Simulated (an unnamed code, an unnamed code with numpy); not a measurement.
# Carriers in BeSe, part 2 of 2

Wanted: the gap, valleys, effective masses and constant-relaxation-time transport of BeSe.

unnamed code; DFT LDA, scalar-relativistic, plane waves, norm-conserving pseudopotentials.

So far, gap on the ground-state mesh (eV): step 2 (a first look on a coarse mesh) 2.39; step 3 (relaxation) 2.41; step 5 (bands over the whole zone) 2.41. The relaxed cell has a = 5.082 Å (conventional setting).

The database entry behind the starting cell differs from later determinations by our own check (about 1.3 % short), so it need not match the best structure at ambient conditions.

### 6. Effective masses

The curvature is taken from levels at small steps around each extremum, in 13 directions and at two step lengths.

input.yaml reads:

```yaml
crystal:
  lattice:
    - [0.0, 2.5410002865, 2.5410002865]
    - [2.5410002865, 0.0, 2.5410002865]
    - [2.5410002865, 2.5410002865, 0.0]
  atoms:
    - { symbol: Be, position: [0.0, 0.0, 0.0] }
    - { symbol: Se, position: [0.75, 0.75, 0.75] }
kpoints:
  mp_grid: { grid: [10, 10, 10] }
hamiltonian:
  xc: lda
  pseudopotentials: { kind: nc }
scf:
  occupations: { method: gaussian, width: 0.01 }
  n_extra_bands: 8
output:
  eigenvalues: true
  eigenstates:
    kpoints:
      - [0.0, -0.5, -0.5]
      - [0.0, -0.496764698, -0.496764698]
      - [0.003235302, -0.5, -0.496764698]
      - [0.003235302, -0.496764698, -0.5]
      - [0.002287704, -0.497712296, -0.495424592]
      - [-0.002287704, -0.497712296, -0.5]
      - [0.002287704, -0.495424592, -0.497712296]
      - [-0.002287704, -0.5, -0.497712296]
      [... 98 more points cut here ...]
checkpoint:
  read: start.run
  write: ck
  compress: false
  write_wavefunctions: false
  write_every: 100000
```

Started as:

```sh
$ dft run input.yaml --threads 4 --pin off --max-ram 9216MiB --backend cpu --events-out ev --progress --plain --runs-dir out
```

The log of the run:

```text
[...]
Crystal: 2 atoms, lattice volume = 32.813 Å³
Basis set: ecut = 1197.300995 eV, 3119 PW (Γ)
Bands: 18, of which v1, the nominal top of the filled ones, is band 10 counted from 1 (9 counted from 0)
Symmetry: 24 space group operations
[...]
k-points: 47 of 1000 (time reversal used)
[...]
SCF iter   2: F=-3675.495203 eV  HF=-3675.495203 eV  |F-HF|=2.96e-11  |Δ(HF+E_count)|=   1.02e-8  Δρ=5.60e-7  dr2=4.08e-11  ethr=1.00e-12  ⟨swp⟩=6.4  Hψ=3267  notcnv=0
SCF 1 converged in 2 iterations: F = -3675.495203 eV  dr2 = 4.08e-11
[...]
SCF converged after 2 iterations
Free energy (F): -3675.495203 eV
[...]
Internal energy: -3675.495203 eV  (E = F + TS)
E sigma→0 (E₀):  -3675.495203 eV
Fermi energy:    8.986704 eV
[...]
--- Band table (eV; the first three rows and the last of 47) ---
  k-point 0: bands = [... 6 lower, -6.2921, 7.7839, 7.7839, 7.7839, 12.2174, 12.7435, 12.7435, 12.7435, ... 4 higher]
  k-point 1: bands = [... 6 lower, -6.1887, 6.8263, 7.6335, 7.6335, 12.3459, 12.9905, 12.9905, 13.5985, ... 4 higher]
  k-point 2: bands = [... 6 lower, -5.8950, 5.0923, 7.2987, 7.2987, 12.3166, 13.4848, 13.4848, 15.3864, ... 4 higher]
  k-point 46: bands = [... 6 lower, -4.3518, 3.1129, 3.9581, 4.3429, 13.0051, 14.3409, 15.8669, 16.8262, ... 4 higher]
```

The job ended after 15 s (4 threads of Intel Xeon at 2.50GHz (Skylake/Cascade Lake), shared host; peak memory 0.45 GiB).

Numbers from this step:

```
gap                             : 2.406 eV
least direct gap at the extrema : 4.434 eV
```

Principal masses from central differences at 0.008 and 0.03 1/Å; none where several bands meet, where no mass tensor could be fitted or where the gap at the point is too small for a parabola. Band extrema:

| band | point | k1 | k2 | k3 | valleys in the zone | degeneracy | E - E_VBM (eV) | direct gap there (eV) | m1 (m_e) | m2 (m_e) | m3 (m_e) | DOS mass of one valley (m_e) | conductivity mass (m_e) | non-parabolicity (1/eV) |
| --- | --- | --- | --- | --- | --- | --- | --- | --- | --- | --- | --- | --- | --- | --- |
| conduction | X | 0 | -0.5 | -0.5 | 3 | 1 | 2.406 | 5.2 | 0.257 | 0.257 | 0.833 | 0.381 | 0.334 | - |
| valence | Γ | 0 | 0 | 0 | 1 | 3 | 0 | 4.434 | - | - | - | - | - | - |

Cartesian directions of the cell. Directional masses, by row:

| band | point | branch from the edge | offset from the edge (eV) | m along 100 (m_e) | m along 010 (m_e) | m along 001 (m_e) | m along 110 (m_e) | m along 101 (m_e) | m along 011 (m_e) | m along 111 (m_e) |
| --- | --- | --- | --- | --- | --- | --- | --- | --- | --- | --- |
| conduction | X | 1 | 0 | 0.834 | 0.257 | 0.257 | 0.393 | 0.393 | 0.258 | 0.334 |
| valence | Γ | 1 | 0 | 0.447 | 0.447 | 0.447 | 3.48 | 3.48 | 3.48 | 1.07 |
| valence | Γ | 2 | 0 | 0.447 | 0.447 | 0.447 | 0.447 | 0.447 | 0.447 | 1.07 |
| valence | Γ | 3 | 0 | 0.238 | 0.238 | 0.238 | 0.162 | 0.162 | 0.162 | 0.147 |

The band alignment (eV, zero at the valence-band maximum):

|  | energy (eV) |
| --- | --- |
| conduction X | 2.41 |
| valence Γ | 0.00 |
| valence Γ | 0.00 |
| valence Γ | 0.00 |

The refined gap is 2.406 eV, within a few meV of the value on the ground-state mesh. The valence top is threefold here, which spin–orbit coupling would split.

### 7. Boltzmann transport at constant relaxation time

The bands are interpolated by star functions and summed on a fine mesh. With rigid bands and one relaxation time τ, the Seebeck coefficient is free of τ and the conductivities scale with it.

This step: DFT LDA, scalar-relativistic, plane waves, norm-conserving pseudopotentials (unnamed code with numpy post-processing).

Numbers from this step:

```
hole density-of-states mass at 300 K     : 1.47 m_e, all valleys
electron density-of-states mass at 300 K : 0.798 m_e, all valleys; rough where light
gap used                                 : 2.406 eV
```

Rigid bands, constant relaxation time; rows that the mesh does not resolve are left out; x, y and z agree. Transport, by row, the first 40 of 47 rows:

| T (K) | doping (cm^-3, + holes) | mu - E_VBM (eV) | S x (uV/K) | sigma/tau x (1/(Ω m s)) | kappa_e/tau x (W/(m K s)) | S² sigma/tau x (W/(m K² s)) | R_H, B along z (cm³/C) | Lorenz number (1e-8 V²/K²) | conductivity mass (m_e) | minority/majority carriers | mean S with tau ~ 1/DOS (uV/K) |
| --- | --- | --- | --- | --- | --- | --- | --- | --- | --- | --- | --- |
| 300 | -1.00e21 | 2.821 | -25.6 | 6.86e19 | 4.97e14 | 4.48e10 | -0.00548 | 2.42 | 0.411 | 1.80e-49 | -11.6 |
| 300 | -3.00e20 | 2.6 | -53.8 | 2.28e19 | 1.58e14 | 6.58e10 | -0.0188 | 2.32 | 0.372 | 3.10e-45 | -31.9 |
| 300 | -1.00e20 | 2.497 | -103.4 | 7.95e18 | 5.08e13 | 8.50e10 | -0.0569 | 2.13 | 0.355 | 5.10e-43 | -71.5 |
| 300 | -1.00e19 | 2.396 | -270.3 | 8.05e17 | 4.59e12 | 5.88e10 | -0.576 | 1.9 | 0.35 | 2.50e-40 | -226.8 |
| 300 | -3.00e18 | 2.361 | -371 | 2.41e17 | 1.36e12 | 3.32e10 | -1.92 | 1.87 | 0.35 | 3.20e-39 | -325.3 |
| 300 | -1.00e18 | 2.332 | -464.9 | 8.05e16 | 4.50e11 | 1.74e10 | -5.77 | 1.86 | 0.35 | 3.00e-38 | -418.4 |
| 300 | -1.00e17 | 2.272 | -662.9 | 8.05e15 | 4.49e10 | 3.54e9 | -57.8 | 1.86 | 0.35 | 3.10e-36 | -616.1 |
| 300 | 1.00e17 | 0.1577 | 772.7 | 5.31e15 | 3.39e10 | 3.17e9 | 63.1 | 2.13 | 0.531 | 3.10e-36 | 686.3 |
| 300 | 1.00e18 | 0.098 | 574.5 | 5.31e16 | 3.39e11 | 1.75e10 | 6.3 | 2.13 | 0.531 | 3.10e-38 | 488.2 |
| 300 | 3.00e18 | 0.0692 | 480.3 | 1.60e17 | 1.02e12 | 3.68e10 | 2.09 | 2.12 | 0.53 | 3.40e-39 | 394.2 |
| 300 | 1.00e19 | 0.0368 | 378.3 | 5.34e17 | 3.39e12 | 7.65e10 | 0.624 | 2.11 | 0.528 | 2.90e-40 | 292.9 |
| 300 | 3.00e19 | 0.005 | 288.4 | 1.62e18 | 1.01e13 | 1.35e11 | 0.204 | 2.08 | 0.522 | 2.80e-41 | 205.8 |
| 300 | 1.00e20 | -0.0364 | 197 | 5.50e18 | 3.25e13 | 2.14e11 | 0.0581 | 1.97 | 0.512 | 1.70e-42 | 130.9 |
| 300 | 3.00e20 | -0.0882 | 117.9 | 1.67e19 | 9.64e13 | 2.32e11 | 0.018 | 1.92 | 0.506 | 7.60e-44 | 91.1 |
| 300 | 1.00e21 | -0.1976 | 48.7 | 5.23e19 | 3.59e14 | 1.24e11 | 0.00506 | 2.28 | 0.538 | 3.30e-46 | 31.1 |
| 600 | -1.00e21 | 2.814 | -51.2 | 6.81e19 | 9.52e14 | 1.78e11 | -0.00545 | 2.33 | 0.414 | 3.50e-25 | -25.2 |
| 600 | -3.00e20 | 2.588 | -102 | 2.24e19 | 2.87e14 | 2.33e11 | -0.0188 | 2.14 | 0.378 | 9.20e-23 | -66.6 |
| 600 | -1.00e20 | 2.473 | -172.8 | 7.74e18 | 9.15e13 | 2.31e11 | -0.0568 | 1.97 | 0.364 | 2.60e-21 | -130.2 |
| 600 | -3.00e19 | 2.388 | -266.7 | 2.35e18 | 2.65e13 | 1.67e11 | -0.19 | 1.88 | 0.36 | 4.50e-20 | -220.5 |
| 600 | -1.00e19 | 2.324 | -358.3 | 7.86e17 | 8.74e12 | 1.01e11 | -0.571 | 1.85 | 0.358 | 4.60e-19 | -310.7 |
| 600 | -3.00e18 | 2.259 | -461 | 2.36e17 | 2.61e12 | 5.02e10 | -1.9 | 1.84 | 0.358 | 5.30e-18 | -412.8 |
| 600 | -1.00e18 | 2.202 | -555.3 | 7.87e16 | 8.69e11 | 2.43e10 | -5.71 | 1.84 | 0.358 | 4.90e-17 | -507 |
| 600 | -1.00e17 | 2.083 | -753.6 | 7.87e15 | 8.68e10 | 4.47e9 | -57.1 | 1.84 | 0.358 | 4.90e-15 | -705.2 |
| 600 | 1.00e17 | 0.3789 | 862.4 | 5.40e15 | 5.55e10 | 4.01e9 | 55.6 | 1.71 | 0.522 | 4.90e-15 | 803.2 |
| 600 | 1.00e18 | 0.2597 | 664 | 5.40e16 | 5.55e11 | 2.38e10 | 5.56 | 1.71 | 0.522 | 4.90e-17 | 604.9 |
| 600 | 3.00e18 | 0.2027 | 569.4 | 1.62e17 | 1.66e12 | 5.25e10 | 1.85 | 1.71 | 0.522 | 5.40e-18 | 510.6 |
| 600 | 1.00e19 | 0.1398 | 465.9 | 5.40e17 | 5.55e12 | 1.17e11 | 0.555 | 1.71 | 0.522 | 4.80e-19 | 407.8 |
| 600 | 3.00e19 | 0.081 | 371.9 | 1.62e18 | 1.67e13 | 2.24e11 | 0.184 | 1.72 | 0.522 | 5.10e-20 | 316 |
| 600 | 1.00e20 | 0.0121 | 270.4 | 5.40e18 | 5.60e13 | 3.95e11 | 0.0544 | 1.73 | 0.522 | 4.10e-21 | 221.2 |
| 600 | 3.00e20 | -0.0631 | 180.9 | 1.61e19 | 1.73e14 | 5.27e11 | 0.0177 | 1.79 | 0.525 | 3.20e-22 | 144.1 |
| 600 | 1.00e21 | -0.1876 | 95.6 | 5.09e19 | 6.36e14 | 4.66e11 | 0.00507 | 2.08 | 0.553 | 8.50e-24 | 66.4 |
| 900 | -1.00e21 | 2.804 | -75.9 | 6.72e19 | 1.36e15 | 3.87e11 | -0.0054 | 2.25 | 0.419 | 6.00e-17 | -40.3 |
| 900 | -3.00e20 | 2.567 | -141 | 2.19e19 | 4.01e14 | 4.36e11 | -0.0187 | 2.03 | 0.386 | 4.20e-15 | -97.7 |
| 900 | -1.00e20 | 2.434 | -220.8 | 7.52e18 | 1.30e14 | 3.67e11 | -0.0565 | 1.91 | 0.375 | 7.10e-14 | -172.8 |
| 900 | -3.00e19 | 2.322 | -318.7 | 2.28e18 | 3.82e13 | 2.32e11 | -0.189 | 1.86 | 0.37 | 1.00e-12 | -268.6 |
| 900 | -1.00e19 | 2.232 | -411.6 | 7.63e17 | 1.27e13 | 1.29e11 | -0.567 | 1.84 | 0.369 | 9.60e-12 | -360.9 |
| 900 | -3.00e18 | 2.136 | -514.8 | 2.29e17 | 3.79e12 | 6.07e10 | -1.89 | 1.84 | 0.369 | 1.10e-10 | -463.7 |
| 900 | -1.00e18 | 2.051 | -609.3 | 7.64e16 | 1.26e12 | 2.84e10 | -5.67 | 1.84 | 0.369 | 9.90e-10 | -558.2 |
| 900 | -1.00e17 | 1.872 | -807.6 | 7.64e15 | 1.26e11 | 4.98e9 | -56.7 | 1.84 | 0.369 | 9.90e-8 | -756.5 |
| 900 | 1.00e17 | 0.6213 | 909.8 | 5.23e15 | 7.98e10 | 4.33e9 | 53.3 | 1.69 | 0.538 | 1.00e-7 | 860.4 |

Mean of the diagonal. Seebeck coefficient against p-type doping:

| p-type doping (cm^-3) | 300 K (μV/K) | 600 K (μV/K) | 900 K (μV/K) |
| --- | --- | --- | --- |
| 1.0e17 | 773 | 862 | 910 |
| 1.0e18 | 574 | 664 | 711 |
| 3.0e18 | 480 | 569 | 617 |
| 1.0e19 | 378 | 466 | 513 |
| 3.0e19 | 288 | 372 | 419 |
| 1.0e20 | 197 | 270 | 316 |
| 3.0e20 | 118 | 181 | 225 |
| 1.0e21 | 48.7 | 95.6 | 134 |

Table of density of states by energy, zero at the valence-band maximum; read off at these points:

| energy (eV) | density of states (states/eV/cell) |
| --- | --- |
| -1.48 | 1.47 |
| -1.44 | 1.44 |
| -1.40 | 1.30 |
| -1.20 | 1.39 |
| -1.00 | 0.885 |
| -0.80 | 0.668 |
| -0.60 | 0.524 |
| -0.40 | 0.382 |
| -0.20 | 0.216 |
| 0.00 | 0.017 |
| 0.20 | 0 |
| 0.40 | 0 |
| 0.60 | 0 |
| 0.80 | 0 |
| 1.00 | 0 |
| 1.20 | 0 |
| 1.40 | 0 |
| 1.60 | 0 |
| 1.80 | 0 |
| 2.00 | 0 |
| 2.20 | 0 |
| 2.40 | 0.00200 |
| 2.60 | 0.076 |
| 2.80 | 0.148 |
| 3.00 | 0.164 |
| 3.20 | 0.246 |
| 3.40 | 0.255 |
| 3.60 | 0.383 |
| 3.80 | 0.448 |

Settings: bands on 16×16×16 points, 940 star functions (5 a point), sums on 99×99×99; no shift of the gap.

The thermal density-of-states mass of electrons, 0.80 mₑ, agrees with 0.79 mₑ from the curvature and the valley count.

### 8. Results

| Quantity | Value |
| --- | --- |
| gap | 2.406 eV, indirect |
| valence-band maximum | Γ |
| conduction-band minimum | X |
| electron masses (mₑ) | 0.257, 0.257, 0.833 |
| electron valleys | 3 |
| hole masses along [100], from the top branch down (mₑ) | 0.447, 0.447, 0.238 |
| hole masses along [111], from the top branch down (mₑ) | 1.07, 1.07, 0.147 |
| Seebeck coefficient at 300 K, n-type 1e19 cm⁻³ (x, y, z) | -270, -270, -270 µV/K |
| Seebeck coefficient at 300 K, p-type 1e19 cm⁻³ (x, y, z) | 378, 378, 378 µV/K |

BeSe has an indirect gap of 2.41 eV at this level, from Γ to X, with conductivity masses of 0.33 mₑ (from the curvature) for electrons and 0.53 mₑ (thermal average) for holes. The conduction valley is strongly anisotropic: its heaviest mass is 3.2 times its lightest. The valence top is 3-fold degenerate, so holes have several branches whose masses depend on direction. Spin–orbit coupling, left out here, would split a branch off, which lowers the hole density of states and the p-type Seebeck coefficient. At 1e20 cm⁻³ and 300 K the power factor over τ is larger for holes, by a factor of 2.5; equal relaxation times are assumed, which favours heavy bands. Between 1e17 and 1e18 cm⁻³ the Seebeck coefficient of holes falls by 198 µV/K, the (k/e) ln 10 = 198 µV/K a decade of a non-degenerate gas. Semilocal functionals usually give gaps that are too small, and light masses that are too light along with them. Spin–orbit coupling is left out, which can shift and split bands of the heavier elements.

[Launcher and loader lines and one remark on files are left out of these logs.]

[Logs are printed without paths, hosts, clocks, repeated set-up lines and the standing remarks that a program may print on its own settings, such as how far it seeks lower states.]

[Hosts, paths, dates, database ids (printed as entryN), source tags and the programs' standing remarks are cut or masked in the printed files.]
